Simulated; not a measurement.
# CrTeSe (model structure): what the settings do to the optical spectrum

How far do the settings move the optical read-outs of CrTeSe (model structure)? The cell was made here by substitution or stacking, whether or not such a phase is known.

Calculated with an electronic-structure code; DFT, PBE, plane-wave PAW, default files, scalar-relativistic, independent-particle optical response without local fields.

### Step 1. Set-up

The cell holds 3 atoms: 1 Te, 1 Se and 1 Cr. Cell: a = 3.712 Å, b = 3.712 Å, c = 29.707 Å, α = 90.0°, β = 90.0°, γ = 120.0°. The Te of the upper face replaced by Se in a single layer of CrTe2. Vacuum lies along c. The height across the vacuum is the one that the program set for its solve, not the one typed.

### Step 2. Relaxation

The structure was built or cut out here, so it is relaxed before any spectrum is computed.

This step: DFT, PBE, plane-wave PAW, default files, scalar-relativistic, relaxation.

input.yaml reads:

```yaml
crystal:
  lattice:
    - [3.71245283, 0.0, 0.0]
    - [-1.85622642, 3.21507846, 0.0]
    - [0.0, 0.0, 19.07343433]
  atoms:
    - { symbol: Te, position: [0.0, 0.0, 0.42257662] }
    - { symbol: Se, position: [0.66666667, 0.33333333, 0.57742338] }
    - { symbol: Cr, position: [0.33333333, 0.66666667, 0.5], spin: 3.0 }
  periodic: [true, true, false]
magnetization:
  spin_polarized: true
kpoints:
  mp_grid: { grid: [8, 8, 1] }
scf:
  occupations: { method: fermi_dirac, width: 0.05 }
hamiltonian:
  xc: pbe
  pseudopotentials: { kind: paw }
output:
  forces: true
  stress: true
relax:
  f_tol: 0.02
  max_steps: 50
  cell: {}
```

On the command line:

```sh
> dft run input.yaml --threads 4 --pin off --max-ram 8192MiB --backend cpu --events-out ev --progress --plain --runs-dir out
```

Numbers of over 12 decimals in the logs are rounded to 6 here.

What it wrote:

```text
[...]
cell:  # Å, volume = 329.0522 Å³
    - [3.576336, 2.7809083982519407e-9, 0]
    - [-1.788168, 3.097197, 0]
    - [0, 0, 29.706919]
  atoms:
    - { symbol: Te, position: [-1.757637488108502e-18, 0, 0.265382] }
    - { symbol: Se, position: [0.666667, 0.333333, 0.371206] }
    - { symbol: Cr, position: [0.333333, 0.666667, 0.326493] }
[key lines of the parts left out:]
SCF converged after 9 iterations
Magnetization: 2.2875 μB (24.1438 up, 21.8562 down)
Free energy (F): -15827.750840 eV
Fermi energy:    -5.252007 eV
P = ½ c Tr σ = -0.0003 N/m
```

Elapsed: 24 s, on 4 threads of Intel Xeon 6975P-C (Granite Rapids), shared host; peak memory 0.78 GiB; 88 s of CPU time.

With the open boundary the program solves in a cell lengthened to 29.7 Å along the normal; volumes below are of that cell.

Relaxation path:

```tsv
step	energy less that of the first step (eV)	largest force component (eV/Å)	volume (Å³)
1	0.0000	2.0790	354.58
2	-0.2948	0.4069	341.42
3	-0.2886	0.7152	330.55
4	-0.3267	0.0244	333.68
5	-0.3282	0.0316	330.72
6	-0.3286	0.0023	329.05
7*	-0.3277	0.0025	329.05
```

Relaxation steps marked * repeat the geometry before them on a plane-wave basis chosen anew for their cell, so energy and pressure can jump there. Relaxation step 3 was tried and not accepted.

Forces are held to the 6 operations that the run works with; a distortion that breaks them can't arise in this run.

```tsv
cell as run	before	after	change
a (Å)	3.712	3.576	-3.7 %
b (Å)	3.712	3.576	-3.7 %
```

The atoms that moved most (Å, along periodic axes as changes of fractional coordinates times the final cell, across vacuum about the mean position):

```tsv
atom	dx	dy	dz	length
Te1	0.000	0.000	-0.176	0.176
Cr3	0.000	0.000	0.162	0.162
Se2	0.000	0.000	0.014	0.014
```

Final coordinates:

```xyz
3
Lattice="3.5763 0.0000 0.0000 -1.7882 3.0972 0.0000 0.0000 0.0000 29.7069" Properties=species:S:1:pos:R:3
Te    0.0000    0.0000    7.8837
Se    1.7882    1.0324   11.0274
Cr    0.0000    2.0648    9.6991
```

The relaxation ends with a largest force component of 0.0025 eV/Å.

### Step 3. Spectrum

The spectrum is a sum over vertical transitions between filled and empty bands at the fixed density, so many empty bands are needed.

This step: DFT, PBE, plane-wave PAW, default files, scalar-relativistic, independent-particle optical response without local fields.

input.yaml reads:

```yaml
crystal:
  lattice:
    - [3.5763355693, 2.8e-09, 0.0]
    - [-1.788167787, 3.097197454, 0.0]
    - [0.0, 0.0, 29.7069190161]
  atoms:
    - { symbol: Te, position: [0.0, 0.0, 0.2653815271] }
    - { symbol: Se, position: [0.6666666667, 0.3333333333, 0.3712056445] }
    - { symbol: Cr, position: [0.3333333333, 0.6666666667, 0.32649323], spin: 3.0 }
  periodic: [true, true, false]
magnetization:
  spin_polarized: true
kpoints:
  mp_grid: { grid: [11, 11, 1] }
scf:
  occupations: { method: fermi_dirac, width: 0.05 }
hamiltonian:
  xc: pbe
  pseudopotentials: { kind: paw }
output:
  optics:
    e_range: [0, 10]
    de: 0.05
    sigma: 0.15
    drude_damping: 0.1
    nscf_kmesh: { grid: [21, 21, 1] }
    bands: { spectra_wanted_up_to: 10 }
```

What it wrote:

```text
[...]
Crystal: 3 atoms, lattice volume = 329.052 Å³
Basis set: ecut = 420 eV, 6309 PW (Γ)
Bands: 30, of which v1, the nominal top of the filled ones, is band 23 counted from 1 (22 counted from 0)
[...]
k-points: 16 of 121 (time reversal used)
[...]
SCF 1 converged in 14 iterations: F = -15827.759660 eV  dr2 = 2.67e-13
[...]
SCF converged after 14 iterations
Magnetization: 2.4274 μB (24.2137 up, 21.7863 down)
[...]
Free energy (F): -15827.759660 eV
[...]
Fermi energy:    -5.235144 eV
[...]
(head of the table of spectra)
# intraband_term = drude
# n_periodic_directions = 2
# eps1_interband_at_0(xx yy zz xy xz yz) = 9.195895 9.195895 2.827122 -0.000000 -0.000000 -0.000000
# eps1_interband_at_0_completed(xx yy zz) = 9.224739 9.224739 2.856408
# k_sum = mesh_cells
# eps2_relative_error = 0.0014
# drude_weight_relative_error = 0.0039
# eps1_interband_at_0_relative_error = 0.0218
# f_sum_interband_n_eff(xx yy zz) = 18.197686 18.197686 18.873996
# f_sum_interband_n_eff_momentum_only(xx yy zz) = 13.685498 13.685498 14.111270
# fermi_ev = -5.248992
# fermi_mp_grid = 21 21 1
# fermi_mp_shift = 0 0 0
# occupation_method = fermi_dirac
# smearing_width_ev = 5e-2
# drude_damping_ev = 1e-1
# drude_plasma_energy_squared_ev2(xx yy zz xy xz yz) = 2.984294 2.984294 0.000000 -0.000000 0.000000 0.000000
# drude_plasma_energy_ev(xx yy zz) = 1.727511 1.727511 0.000000
# f_sum_intraband_n_eff(xx yy zz) = 0.712183 0.712183 0.000000
# f_sum_n_eff(xx yy zz) = 18.909869 18.909869 18.873996 of n_electrons = 46.000000
```

It took 97 s on 4 threads; peak memory 2.9 GiB; 5.5 min of CPU time.

This step gave:

```
magnetization                                       : 2.427 μB
absolute magnetization                              : 3.222 μB
site moments                                        : -0.1363, -0.1195, 2.503 μB
strongest absorbance peak                           : 7.252 eV
peak absorbance                                     : 13.30 %
bands summed                                        : 60
spectra valid up to                                 : 15.25 eV
program's estimate of the k-sum error in Im epsilon : 0.14 %
electrons in the f-sum                              : 18.91
```

The absorbance of the free sheet, E ∥ x or y has structure finer than the step of the table below, so its rows give means over 0.25 eV, whole bins alone (the curve runs from 0.3 to 10 eV). Peaks (eV: height): 1.550: 12.5, 2.250: 11.7, 2.950: 12.6, 4.100: 12.6, 4.950: 9.58, 7.250: 13.3, 9.250: 12.9.

The absorbance of the free sheet, E ∥ x or y by photon energy; means over each step:

```tsv
photon energy (eV)	absorbance of the free sheet, E ∥ x or y (%)
0.50	5.56
0.75	5.04
1.00	4.73
1.25	7.78
1.50	11.6
1.75	8.98
2.00	7.78
2.25	11.2
2.50	9.19
2.75	9.31
3.00	12.0
3.25	10.8
3.50	9.68
3.75	9.44
4.00	11.7
4.25	11.2
4.50	8.42
4.75	7.80
5.00	9.09
5.25	6.82
5.50	5.98
5.75	6.12
6.00	5.92
6.25	5.86
6.50	7.58
6.75	10.2
7.00	11.1
7.25	12.8
7.50	9.85
7.75	8.82
8.00	8.44
8.25	8.84
8.50	9.81
8.75	10.9
9.00	12.0
9.25	12.7
9.50	11.6
9.75	10.2
```

### Step 4. Functional LDA

Another local or semilocal functional on the same cell shows how much of the result is the choice of functional.

This step: DFT, LDA, plane-wave PAW, default files, scalar-relativistic, independent-particle optical response without local fields.

input.yaml, as its differences from that of step 3:

```diff
@@ -17,3 +17,3 @@
 hamiltonian:
-  xc: pbe
+  xc: lda
   pseudopotentials: { kind: paw }
```

What it wrote:

```text
[...]
Crystal: 3 atoms, lattice volume = 329.052 Å³
Basis set: ecut = 420 eV, 6309 PW (Γ)
Bands: 30, of which v1, the nominal top of the filled ones, is band 23 counted from 1 (22 counted from 0)
[...]
k-points: 16 of 121 (time reversal used)
[...]
SCF 1 converged in 14 iterations: F = -15533.908298 eV  dr2 = 2.93e-13
[...]
SCF converged after 14 iterations
Magnetization: 2.3948 μB (24.1974 up, 21.8026 down)
[...]
Free energy (F): -15533.908298 eV
[...]
Fermi energy:    -5.404987 eV
[...]
(head of the table of spectra)
# intraband_term = drude
# n_periodic_directions = 2
[...]
# eps1_interband_at_0_completed(xx yy zz) = 12.030366 12.030366 2.920203
# k_sum = mesh_cells
# eps2_relative_error = 0.0011
# drude_weight_relative_error = 0.0041
# eps1_interband_at_0_relative_error = 0.0138
# f_sum_interband_n_eff(xx yy zz) = 18.433382 18.433382 19.039175
# f_sum_interband_n_eff_momentum_only(xx yy zz) = 13.825014 13.825014 14.208350
# fermi_ev = -5.422484
# fermi_mp_grid = 21 21 1
# fermi_mp_shift = 0 0 0
# occupation_method = fermi_dirac
# smearing_width_ev = 5e-2
# drude_damping_ev = 1e-1
[...]
# drude_plasma_energy_ev(xx yy zz) = 1.625552 1.625552 0.000000
# f_sum_intraband_n_eff(xx yy zz) = 0.630597 0.630597 0.000000
# f_sum_n_eff(xx yy zz) = 19.063979 19.063979 19.039175 of n_electrons = 46.000000
```

Wall time 1.7 min (4 threads); peak memory 2.9 GiB; 5.7 min of CPU time.

This step gave:

- magnetization: 2.395 μB
- absolute magnetization: 3.065 μB
- site moments: -0.1197, -0.09933, 2.422 μB
- strongest absorbance peak: 1.327 eV
- peak absorbance: 13.63 %
- bands summed: 61
- spectra valid up to: 15.68 eV
- program's estimate of the k-sum error in Im epsilon: 0.11 %
- electrons in the f-sum: 19.06

The absorbance of the free sheet has structure finer than the step of the table below, so its rows give means over 0.25 eV, whole bins alone (the curve runs from 0.3 to 10 eV). Peaks (eV: height): base run 1.550: 12.5, 2.250: 11.7, 2.950: 12.6, 4.100: 12.6, 4.950: 9.58, 7.250: 13.3, 9.250: 12.9; functional LDA 1.350: 13.6, 2.200: 12.9, 2.800: 12.0, 4.050: 12.5, 4.900: 9.64, 7.200: 13.2, 9.150: 12.8.

The runs together. The absorbance of the free sheet by photon energy; means over each step:

```tsv
photon energy (eV)	base run (%)	functional LDA (%)
0.50	5.56	5.79
0.75	5.04	4.41
1.00	4.73	6.26
1.25	7.78	12.5
1.50	11.6	11.1
1.75	8.98	6.57
2.00	7.78	9.72
2.25	11.2	11.9
2.50	9.19	8.84
2.75	9.31	11.4
3.00	12.0	10.5
3.25	10.8	9.50
3.50	9.68	9.70
3.75	9.44	9.86
4.00	11.7	11.9
4.25	11.2	10.4
4.50	8.42	7.62
4.75	7.80	8.28
5.00	9.09	8.76
5.25	6.82	6.78
5.50	5.98	6.50
5.75	6.12	5.83
6.00	5.92	5.59
6.25	5.86	5.59
6.50	7.58	8.56
6.75	10.2	10.3
7.00	11.1	11.7
7.25	12.8	12.3
7.50	9.85	9.30
7.75	8.82	9.12
8.00	8.44	8.45
8.25	8.84	8.77
8.50	9.81	10.1
8.75	10.9	11.0
9.00	12.0	12.5
9.25	12.7	12.6
9.50	11.6	11.6
9.75	10.2	10.0
```

The strongest peak, at 7.25 eV before, now lies at 1.33 eV (another peak of like height takes the lead), at about the same cost.

### Step 5. Biaxial strain, x -2.0 %, y -2.0 %

Deforming the cell changes overlaps and with them gaps and oscillator strengths.

This step: DFT, PBE, plane-wave PAW, default files, scalar-relativistic, independent-particle optical response without local fields.

input.yaml, the sections that differ from step 4:

```yaml
crystal:
  lattice:
    - [3.5048088579, 2.7e-09, 0.0]
    - [-1.7524044313, 3.035253505, 0.0]
    - [0.0, 0.0, 29.7069190161]
  atoms:
    - { symbol: Te, position: [0.0, 0.0, 0.2653815271] }
    - { symbol: Se, position: [0.6666666667, 0.3333333333, 0.3712056445] }
    - { symbol: Cr, position: [0.3333333333, 0.6666666667, 0.32649323], spin: 3.0 }
  periodic: [true, true, false]
kpoints:
  mp_grid: { grid: [12, 12, 1] }
hamiltonian:
  xc: pbe
  pseudopotentials: { kind: paw }
# magnetization, scf, output: as in step 4
```

What it wrote:

```text
[...]
Crystal: 3 atoms, lattice volume = 316.022 Å³
Basis set: ecut = 420 eV, 6153 PW (Γ)
Bands: 30, of which v1, the nominal top of the filled ones, is band 23 counted from 1 (22 counted from 0)
[...]
k-points: 19 of 144 (time reversal used)
[...]
SCF 1 converged in 13 iterations: F = -15827.732544 eV  dr2 = 2.43e-12
[...]
SCF converged after 13 iterations
Magnetization: 2.3735 μB (24.1867 up, 21.8133 down)
[...]
Free energy (F): -15827.732544 eV
[...]
Fermi energy:    -5.118106 eV
[...]
(head of the table of spectra)
# intraband_term = drude
# n_periodic_directions = 2
[...]
# eps1_interband_at_0_completed(xx yy zz) = 9.394053 9.394053 2.872061
# k_sum = mesh_cells
# eps2_relative_error = 0.0015
# drude_weight_relative_error = 0.0043
# eps1_interband_at_0_relative_error = 0.0221
# f_sum_interband_n_eff(xx yy zz) = 18.345648 18.345648 19.028076
# f_sum_interband_n_eff_momentum_only(xx yy zz) = 13.738560 13.738560 14.169553
# fermi_ev = -5.122295
# fermi_mp_grid = 21 21 1
# fermi_mp_shift = 0 0 0
# occupation_method = fermi_dirac
# smearing_width_ev = 5e-2
# drude_damping_ev = 1e-1
[...]
# drude_plasma_energy_ev(xx yy zz) = 1.766625 1.766625 0.000000
# f_sum_intraband_n_eff(xx yy zz) = 0.715304 0.715304 0.000000
# f_sum_n_eff(xx yy zz) = 19.060952 19.060952 19.028076 of n_electrons = 46.000000
```

Wall time 89 s (4 threads); peak memory 2.8 GiB.

Read-outs, printed or worked out from the files:

- magnetization: 2.373 μB
- absolute magnetization: 3.099 μB
- site moments: -0.1298, -0.1013, 2.410 μB
- strongest absorbance peak: 7.357 eV
- peak absorbance: 13.38 %
- bands summed: 60
- spectra valid up to: 15.53 eV
- program's estimate of the k-sum error in Im epsilon: 0.15 %

The atoms keep their fractional positions in the strained cell; they aren't relaxed.

The absorbance of the free sheet has structure finer than the step of the table below, so its rows give means over 0.25 eV, whole bins alone (the curve runs from 0.3 to 10 eV). Peaks (eV: height): base run 1.550: 12.5, 2.250: 11.7, 2.950: 12.6, 4.100: 12.6, 4.950: 9.58, 7.250: 13.3, 9.250: 12.9; biaxial strain, x -2.0 %, y -2.0 % 0.650: 6.32, 1.400: 12.8, 2.400: 13.1, 3.050: 12.7, 4.300: 13.0, 7.350: 13.4, 9.400: 12.8.

The runs together. Table of absorbance of the free sheet by photon energy; means over each step:

```tsv
photon energy (eV)	base run (%)	biaxial strain, x -2.0 %, y -2.0 % (%)
0.50	5.56	5.41
0.75	5.04	5.40
1.00	4.73	3.85
1.25	7.78	9.52
1.50	11.6	12.1
1.75	8.98	9.63
2.00	7.78	6.72
2.25	11.2	10.6
2.50	9.19	11.7
2.75	9.31	9.16
3.00	12.0	11.9
3.25	10.8	11.4
3.50	9.68	10.5
3.75	9.44	9.53
4.00	11.7	10.0
4.25	11.2	12.4
4.50	8.42	11.1
4.75	7.80	8.86
5.00	9.09	8.73
5.25	6.82	8.15
5.50	5.98	6.92
5.75	6.12	6.28
6.00	5.92	5.88
6.25	5.86	5.74
6.50	7.58	7.52
6.75	10.2	10.2
7.00	11.1	11.6
7.25	12.8	12.8
7.50	9.85	12.0
7.75	8.82	9.40
8.00	8.44	8.22
8.25	8.84	8.46
8.50	9.81	9.60
8.75	10.9	10.1
9.00	12.0	11.3
9.25	12.7	12.2
9.50	11.6	12.5
9.75	10.2	11.2
```

The strongest peak goes from 7.25 to 7.36 eV, at about the same cost.

[end of part 1 of 2]

[Logs are printed without paths, hosts, clocks, repeated set-up lines and the standing remarks that a program may print on its own settings, such as how far it seeks lower states.]

[Hosts, paths, dates, database ids (printed as entryN), source tags and the programs' standing remarks are cut or masked in the printed files.]
